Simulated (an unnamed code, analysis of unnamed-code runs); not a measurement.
# MgH2 (P4_2/mnm): V_H, q = 0, part 2 of 2

Wanted: the geometry of V_H at charge 0 in MgH2 (P4_2/mnm), and the states that it brings. We take a cell of 72 host atoms with 1 H taken out.

unnamed code; plane-wave PAW DFT, PBE; relaxation and single points of a defect supercell.

So far: Set-up; Relaxing the atoms, PBE.

### 3. Single point

Level of this step: plane-wave PAW DFT, PBE; single point of a neutral defect supercell on the structure relaxed with PBE (unnamed code).

This run also reports how far each state near the gap is spread, and the spin density at the nuclei.

q0_M1.point/input.yaml reads:

```yaml
crystal:
  checkpoint: "../q0_M1.relax_smeared.run"
  host: checkpoint
basis:
  ecutwfc: 420
  xc_grid: 2
hamiltonian:
  xc: pbe
kpoints:
  mp_grid: { grid: [1, 1, 1] }
magnetization:
  spin_polarized: true
  initial_magnetization: 1
  spin_locking: { lock_magnetization: hard }
scf:
  occupations: { method: fermi_dirac, width: 0.01 }
  max_iter: 60
output:
  forces: true
  eigenvalues: true
  charged_corrections:
    epsilon: [4.16, 4.16, 4.21]
    static_epsilon: [11.89, 11.89, 8.5]
    defect_position: [0.402172, 0.597828, 0.5]
  eigenstates: { localisation: true }
  populations: true
  efg: {}
  band_densities: [{ bands: [v1, v1] }, { bands: [c1, c1] }]
  write_density: true
  write_potential: true
  volumetric_format: npy
  elf: true
checkpoint:
  read: "../q0_M1.relax_smeared.run"
  write: "../q0_M1.point.run"
  compress: false
  write_wavefunctions: false
  write_every: 100000
```

Launch:

```console
> dft run input.yaml --threads 4 --pin off --max-ram 7536MiB --backend cpu --events-out ev --progress --plain --runs-dir out
```

Numbers of over 12 decimals in the logs are rounded to 6 here.

The log of the run:

```text
[...]
crystal.checkpoint: the structure is that of <dir>, a `relax` run, at its step 5: its result, under pbe at a charge of 0 e; 71 atoms read, 0 with a starting moment; crystal.structure_sha256 for this input is
[...]
Crystal: 71 atoms, lattice volume = 737.467 Å³
Basis set: ecut = 420 eV, 14371 PW (Γ), exchange–correlation on 128×128×128 points (8 copies of the dense FFT grid, shifted against one another)
Bands: 215, of which v1, the nominal top of the filled ones, is band 144 counted from 1 (143 counted from 0)
Symmetry: 1 space group operations
[...]
k-points: 1
[...]
Starting moments: Σ|m| = 1 μB on 71 of 71 sites; this step starts from the density that it was given
[...]
SCF iter   1: F=—  HF=-46927.946663 eV  |F-HF|=—  |Δ(HF+E_count)|=         —  Δρ=4.65e-7 (↑4.65e-7 ↓4.62e-7)  dr2=5.78e-9  dr2_m=3.77e-11  M=1.000 μB ∫|m|=1.066 μB  β_m=0.30  ethr=6.38e-12  ⟨swp⟩=5.0  Hψ=1056  notcnv=0
[...]
SCF iter   2: F=-46927.946663 eV  HF=-46927.946663 eV  |F-HF|=4.03e-9  |Δ(HF+E_count)|=   2.59e-9  Δρ=3.52e-7 (↑3.52e-7 ↓3.50e-7)  dr2=3.56e-9  dr2_m=2.27e-11  M=1.000 μB ∫|m|=1.066 μB  ethr=2.01e-12  ⟨swp⟩=5.0  Hψ=1394  notcnv=0
SCF 1 converged in 2 iterations: F = -46927.946663 eV  dr2 = 3.56e-9
[...]
SCF converged after 2 iterations
Magnetization: 1.0000 μB (144.0000 up, 143.0000 down)
Absolute magnetization: 1.0653 μB (∫|ρ↑−ρ↓|, with the PAW one-centre terms)
[...]
Per-site moments (μB) at R_I (Å): [(0.000933463, 0.802288), (0.000395402, 0.801366), (0.00205979, 0.804341), [... 68 left out ...]
Free energy (F): -46927.946663 eV
[...]
Internal energy: -46927.946663 eV  (E = F + TS)
E sigma→0 (E₀):  -46927.946663 eV
Fermi energy:    4.749530 (↑ 5.337550, ↓ 3.395320) eV
[...]
--- Forces (eV/Å), atoms counted from 1 ---
  atom   1  Mg    -0.00043535     0.00005148     0.00021277
  atom   2  Mg     0.00088099    -0.00095203    -0.00027721
  [... 22 atoms left out ...]
  atom  25  Mg     0.00031220    -0.00082099    -0.00002709
  [... 1 atom left out ...]
  atom  27  H      0.00011889     0.00014476    -0.00064146
  atom  28  H      0.00006951    -0.00025562    -0.00011864
  [... 3 atoms left out ...]
  atom  32  H      0.00016265     0.00029275     0.00067024
  [... 1 atom left out ...]
  atom  34  H     -0.00025857    -0.00021581     0.00040405
  [... 12 atoms left out ...]
  atom  47  H     -0.00138515     0.00052858    -0.00005118
  [... 13 atoms left out ...]
  atom  61  Mg    -0.00019910     0.00002827    -0.00067175
  [... 2 atoms left out ...]
  atom  64  H      0.00000050     0.00019439    -0.00033336
  [... 2 atoms left out ...]
  atom  67  Mg    -0.00079834     0.00065080     0.00077020
  [... 2 atoms left out ...]
  atom  70  H      0.00043832     0.00048329    -0.00025138
  [... 1 atom left out ...]
  max |Σ_I F_I| component: 3.09e-5 eV/Å
--- PAW observables at the nuclei: V_zz in 10²¹ V/m², potentials from the cell's mean, atoms counted from 1 ---
  [... 48 lines on atoms farther from the defect left out ...]
  atom  25  Mg V_zz =    -0.904815   η = 0.5020   by run symmetry: allowed
            electrostatic potential = -1097.028668 V   contact ρ = 7797.307751 e/Å³   contact ρ_s (e/Å³): all electrons +0.657976, valence +0.650927
  [... 2 lines on atoms farther from the defect left out ...]
  atom  27  H  V_zz =    -0.526392   η = 0.6074   by run symmetry: allowed
[...]
atom  28  H  V_zz =    -0.526527   η = 0.6080   by run symmetry: allowed
[...]
atom  32  H  V_zz =    -0.526376   η = 0.6077   by run symmetry: allowed
[...]
atom  34  H  V_zz =    -0.526568   η = 0.6072   by run symmetry: allowed
[...]
atom  47  H  V_zz =    -0.497476   η = 0.3788   by run symmetry: allowed
[...]
atom  61  Mg V_zz =    +0.863206   η = 0.3546   by run symmetry: allowed
[...]
atom  64  H  V_zz =    -0.518218   η = 0.5971   by run symmetry: allowed
[...]
atom  67  Mg V_zz =    +0.863434   η = 0.3542   by run symmetry: allowed
[...]
atom  70  H  V_zz =    -0.518223   η = 0.5975   by run symmetry: allowed
[...]
--- Band table (eV) ---
[...]
--- Löwdin populations: 71 sites ---
  site symbol       q [e]    m [muB]
     0     Mg      8.5512     0.0033
     1     Mg      8.5492     0.0003
  [... 22 atoms left out ...]
    24     Mg      8.6735     0.1452
  [... 1 atom left out ...]
    26      H      1.6852     0.0112
    27      H      1.6852     0.0112
  [... 3 atoms left out ...]
    31      H      1.6852     0.0112
  [... 1 atom left out ...]
    33      H      1.6852     0.0112
  [... 12 atoms left out ...]
    46      H      1.6823     0.0403
  [... 13 atoms left out ...]
    60     Mg      8.6817     0.1426
  [... 2 atoms left out ...]
    63      H      1.6849     0.0114
  [... 2 atoms left out ...]
    66     Mg      8.6816     0.1425
  [... 2 atoms left out ...]
    69      H      1.6849     0.0114
  [... 1 atom left out ...]
  spilling = 0.007066 (of n_electrons = 287.000000)
--- Band densities, each state counted as filled ---
  window                                       electrons  max residual (eV)  cut levels
  bands: [v1, v1]                    1.000000 + 1.000000             6.0e-5           0
  bands: [c1, c1]                    1.000000 + 1.000000             1.2e-5           0
```

It took 11 s on 4 threads of Intel Xeon Platinum 8375C at 2.90GHz (Ice Lake), shared host; peak memory 1.3 GiB.

From eigenstates.tsv, first k-point; energies on the run's zero. The participation number counts the atoms that a state is spread over, of 71; bands count from 0.

| spin | band | energy (eV) | occupation | participation | largest share on | share |
| --- | --- | --- | --- | --- | --- | --- |
| down | 137 | 1.411 | 1.00 | 17.3 | H27 | 0.07 |
| down | 138 | 1.413 | 1.00 | 17.6 | H47 | 0.11 |
| down | 139 | 1.413 | 1.00 | 17.7 | H65 | 0.12 |
| down | 140 | 1.414 | 1.00 | 17.2 | H11 | 0.08 |
| down | 141 | 1.418 | 1.00 | 17.6 | H10 | 0.14 |
| down | 142 | 1.418 | 1.00 | 17.8 | H18 | 0.11 |
| down | 143 | 5.357 | 0.00 | 16.4 | Mg61 | 0.13 |
| down | 144 | 6.568 | 0.00 | 58.6 | H47 | 0.02 |
| down | 145 | 6.873 | 0.00 | 57.4 | Mg2 | 0.03 |
| down | 146 | 6.947 | 0.00 | 43.7 | Mg26 | 0.05 |
| down | 147 | 6.952 | 0.00 | 42.0 | Mg7 | 0.07 |
| up | 138 | 1.396 | 1.00 | 17.1 | H50 | 0.09 |
| up | 139 | 1.398 | 1.00 | 17.2 | H39 | 0.07 |
| up | 140 | 1.404 | 1.00 | 15.3 | H38 | 0.12 |
| up | 141 | 1.405 | 1.00 | 18.5 | H10 | 0.10 |
| up | 142 | 1.412 | 1.00 | 17.2 | H18 | 0.08 |
| up | 143 | 4.142 | 1.00 | 11.4 | Mg25 | 0.16 |
| up | 144 | 6.534 | 0.00 | 59.0 | H9 | 0.02 |
| up | 145 | 6.852 | 0.00 | 63.9 | Mg55 | 0.02 |
| up | 146 | 6.934 | 0.00 | 47.5 | Mg67 | 0.05 |
| up | 147 | 6.936 | 0.00 | 50.4 | Mg25 | 0.05 |
| up | 148 | 6.956 | 0.00 | 45.1 | Mg31 | 0.04 |

Under PBE at the zone centre alone, the highest filled state is spin up, spread over 11 of 71 atoms, and the lowest empty one, 1.22 eV above it, is spin down, spread over 16 of 71 atoms.

Löwdin populations of the atoms near the centre, and their excess over far atoms of the same element, which can also hold differences between inequivalent host sites (the log counts sites from 0):

| atom | distance from the centre (Å) | electrons | excess |
| --- | --- | --- | --- |
| Mg25 | 1.95 | 8.674 | 0.122 |
| Mg67 | 1.97 | 8.682 | 0.130 |
| Mg61 | 1.97 | 8.682 | 0.130 |
| H47 | 2.47 | 1.682 | -0.006 |
| H32 | 2.75 | 1.685 | -0.004 |
| H34 | 2.75 | 1.685 | -0.004 |
| H70 | 2.75 | 1.685 | -0.004 |
| H27 | 2.75 | 1.685 | -0.004 |

The atoms' spheres hold 0.20 of the 1 μB, none over 0.03 μB.

Contact couplings A = (2/3) μ0 ge μB gN μN ρs / (2S h), for each element's most abundant magnetic isotope:

```csv
atom,isotope,distance from the centre (Å),contact spin density (e/Å³),A (MHz)
H47,1H,2.47,0.0568,37.6
Mg61,25Mg,1.97,0.798,-32.4
Mg67,25Mg,1.97,0.796,-32.3
Mg25,25Mg,1.95,0.658,-26.7
H27,1H,2.75,0.0238,15.8
H28,1H,2.75,0.0238,15.7
H34,1H,2.75,0.0238,15.7
H32,1H,2.75,0.0238,15.7
H9,1H,2.76,0.0229,15.2
H15,1H,2.76,0.0229,15.2
```

Spin density in the ab plane at fractional z = 0.500, through the centre, with atoms of Mg and H within 0.45 Å of it.

Values in e/Å³, 13 rows by 16 columns, each cell a mean:
```
 0.000  0.000  0.000  0.000  0.000  0.000  0.000  0.000  0.000  0.002  0.002  0.000  0.000  0.000  0.000  0.000
 0.000  0.000  0.000  0.000  0.000  0.000  0.000  0.000  0.000  0.002  0.002  0.001  0.000  0.000  0.000  0.000
 0.000  0.000  0.000  0.003  0.004  0.005  0.009  0.006  0.002  0.000  0.000  0.000  0.000  0.000  0.000  0.000
 0.000  0.000  0.000  0.004  0.006  0.029  0.038  0.026  0.012  0.003  0.000  0.000  0.000  0.000  0.001  0.000
 0.000  0.000  0.000  0.008  0.031  0.063  0.074  0.059  0.031  0.009  0.000  0.000  0.000  0.001  0.005  0.002
 0.000  0.000  0.001  0.008  0.028  0.056  0.078  0.074  0.040  0.010  0.000  0.000  0.000  0.001  0.006  0.003
 0.000  0.000  0.000  0.003  0.012  0.029  0.045  0.043  0.017  0.000  0.000  0.001  0.000  0.000  0.000  0.000
 0.001  0.003  0.001  0.000  0.002  0.007  0.010  0.007 -0.001  0.016  0.018  0.007  0.002  0.000  0.000  0.000
 0.001  0.002  0.001  0.000  0.000  0.000  0.000  0.000  0.001  0.014  0.017  0.008  0.002  0.000  0.000  0.000
 0.000  0.000  0.000  0.000  0.000  0.000  0.000  0.000  0.001  0.003  0.004  0.001  0.001  0.000  0.000  0.000
 0.000  0.000  0.000  0.000  0.000  0.000  0.001  0.000  0.000  0.000  0.000  0.000  0.001  0.001  0.002  0.001
 0.000  0.000  0.000  0.000  0.001  0.002  0.008  0.003  0.000  0.000  0.000  0.000  0.001  0.002  0.006  0.001
 0.000  0.000  0.000  0.000  0.000  0.001  0.002  0.001  0.000  0.000  0.000  0.000  0.000  0.000  0.001  0.000
```
Columns run along a (9.0 Å), rows up along b (9.0 Å). Atoms in or near the plane, at fractional coordinates: Mg at (0.25, 0.25), H at (0.40, 0.10), H at (0.10, 0.40), Mg at (0.25, 0.75), H at (0.10, 0.90), Mg at (0.75, 0.25), H at (0.90, 0.10), H at (0.60, 0.40), Mg at (0.75, 0.75), H at (0.90, 0.60), H at (0.60, 0.90).

ELF of down spins in the ab plane at fractional z = 0.500, through the centre, with atoms of Mg and H within 0.45 Å of it. It is the smooth field of the valence electrons, not physical close to the nuclei.

Ten even steps from '0' (0.09 × 1e-1) to '9' (10.00 × 1e-1), each cell a mean:
```
5899830002223799961001222
8999960000015999982000002
8999940000015999971000002
7999510000003999720000001
2674133300001576213310000
0110132320000111032330000
0000133410000000033321342
2000012200000000002215997
5000000000000000000059999
6100000000000000000289999
4110000000001221000289998
2465300000015787410037885
5999840000027999960001222
8999961000028999982000002
9999940000017999971000002
7999401000004999710000001
2674133300000476113320000
0110132310000011032230000
0000133312431000023320342
2000012127995000002214997
5000000289998200000059999
6100000599998200000289999
4110000499996211000179999
2465200158863356410037885
```
Columns run along a (9.0 Å), rows up along b (9.0 Å). Atoms in or near the plane, at fractional coordinates: Mg at (0.25, 0.25), H at (0.40, 0.10), H at (0.10, 0.40), Mg at (0.25, 0.75), H at (0.10, 0.90), Mg at (0.75, 0.25), H at (0.90, 0.10), H at (0.60, 0.40), Mg at (0.75, 0.75), H at (0.90, 0.60), H at (0.60, 0.90).

Electrostatic potential energy in the ab plane at fractional z = 0.500, through the centre, with atoms of Mg and H within 0.45 Å of it. With pseudopotentials it is smooth inside the atoms' cores, unlike the true potential.

Values in eV, 13 rows by 16 columns, each cell a mean:
```
  4  -8   1   7   7   7   6   5   4  -9   1   7   7   7   6   5
  5 -18  -4   1   0   3   6   6   5 -17  -4   1   0   3   6   6
  7   5  -2 -30 -37  -9   4   7   7   5  -2 -30 -37  -8   4   7
  7   5  -4 -37 -45 -12   4   7   7   5  -4 -38 -45 -11   4   7
  7   6   3  -2  -4   2   6   7   7   6   3  -2  -3   0 -11   3
  5   6   6   6   6   7   6   5   5   6   6   6   6   4 -18   0
  4   4   6   7   7   7   6   4   4   4   6   7   7   7   6   4
  4 -26  -5   5   5   6   6   6   4 -27  -5   5   5   6   6   6
  7   0   0 -10 -15  -1   5   7   7   1   0 -10 -14  -1   5   7
  7   5  -5 -43 -50 -15   3   7   7   5  -4 -43 -50 -15   3   7
  7   6   0 -17 -23  -4   3   7   7   6   0 -18 -24  -4   3   7
  6   6   5   4   4   1 -29  -2   6   6   5   4   3   1 -29  -2
  4   5   7   7   7   6   1   4   4   5   7   7   7   6   1   3
```
Columns run along a (9.0 Å; values clipped at the 3rd and 97th percentile), rows up along b (9.0 Å). Atoms in or near the plane, at fractional coordinates: Mg at (0.25, 0.25), H at (0.40, 0.10), H at (0.10, 0.40), Mg at (0.25, 0.75), H at (0.10, 0.90), Mg at (0.75, 0.25), H at (0.90, 0.10), H at (0.60, 0.40), Mg at (0.75, 0.75), H at (0.90, 0.60), H at (0.60, 0.90).

From the caveats of place-levels on the PBE run of this state at the zone centre alone, each cut to its opening words:

- charge 0 (1 μB): its only k-point is the zone centre, where a defect's energies can be off by tenths of an eV or more
- charge 0 (1 μB): flagged: stability check not made

### 4. Results

```json
{
  "charge": "0",
  "total moment": "1.00 μB, locked in the input",
  "energy gained in the first finished relaxation of this state as set up": "0.36 eV, from the randomly displaced start",
  "largest displacement from the ideal sites": "0.02 Å",
  "atoms nearest to the centre": "Mg 1.95, Mg 1.97, Mg 1.97, H 2.47, H 2.75, H 2.75, H 2.75, H 2.75, H 2.75, H 2.75, H 2.76, H 2.76 Å",
  "highest filled state at the first k-point": "spin up, spread over 11 of 71 atoms",
  "lowest empty state at the first k-point": "1.22 eV above it, spin down, spread over 16 of 71 atoms",
  "largest contact hyperfine coupling": "38 MHz (1H, H47)"
}
```

At charge 0 the cell relaxes by 0.36 eV from its start (a figure that depends in part on that start) in its first finished relaxation; after the last one (PBE) atoms stand up to 0.02 Å from the ideal sites; at the first k-point the highest filled state is spread over 11 of 71 atoms and the lowest empty one lies 1.22 eV above it. place-levels (PBE) holds charge 0 at 1 μB, and puts (+1/0) at 2.63 eV above the valence top, with a gap of 3.72 eV. The energy fell by 0.362 eV from the randomly displaced start; against the sites as typed, H47 ends farthest off, by 0.02 Å, once the mean shift is taken out. Keep in mind: sampling at the zone centre alone can move energies of charged and open-shell states by tenths of an eV or more in cells of this size; PBE makes the gap too small and tends to spread out bound carriers.

[Logs are printed without paths, hosts, clocks, repeated set-up lines and the standing remarks that a program may print on its own settings, such as how far it seeks lower states.]

[Hosts, paths, dates, database ids (printed as entryN), source tags and the programs' standing remarks are cut or masked in the printed files.]

[A defect's name tells the site on which it was built; relaxed atoms can leave that site.]

[For some hosts the program warned that the k-mesh of the response run may be too coarse for force constants and the static dielectric constant; such warnings are not shown here.]
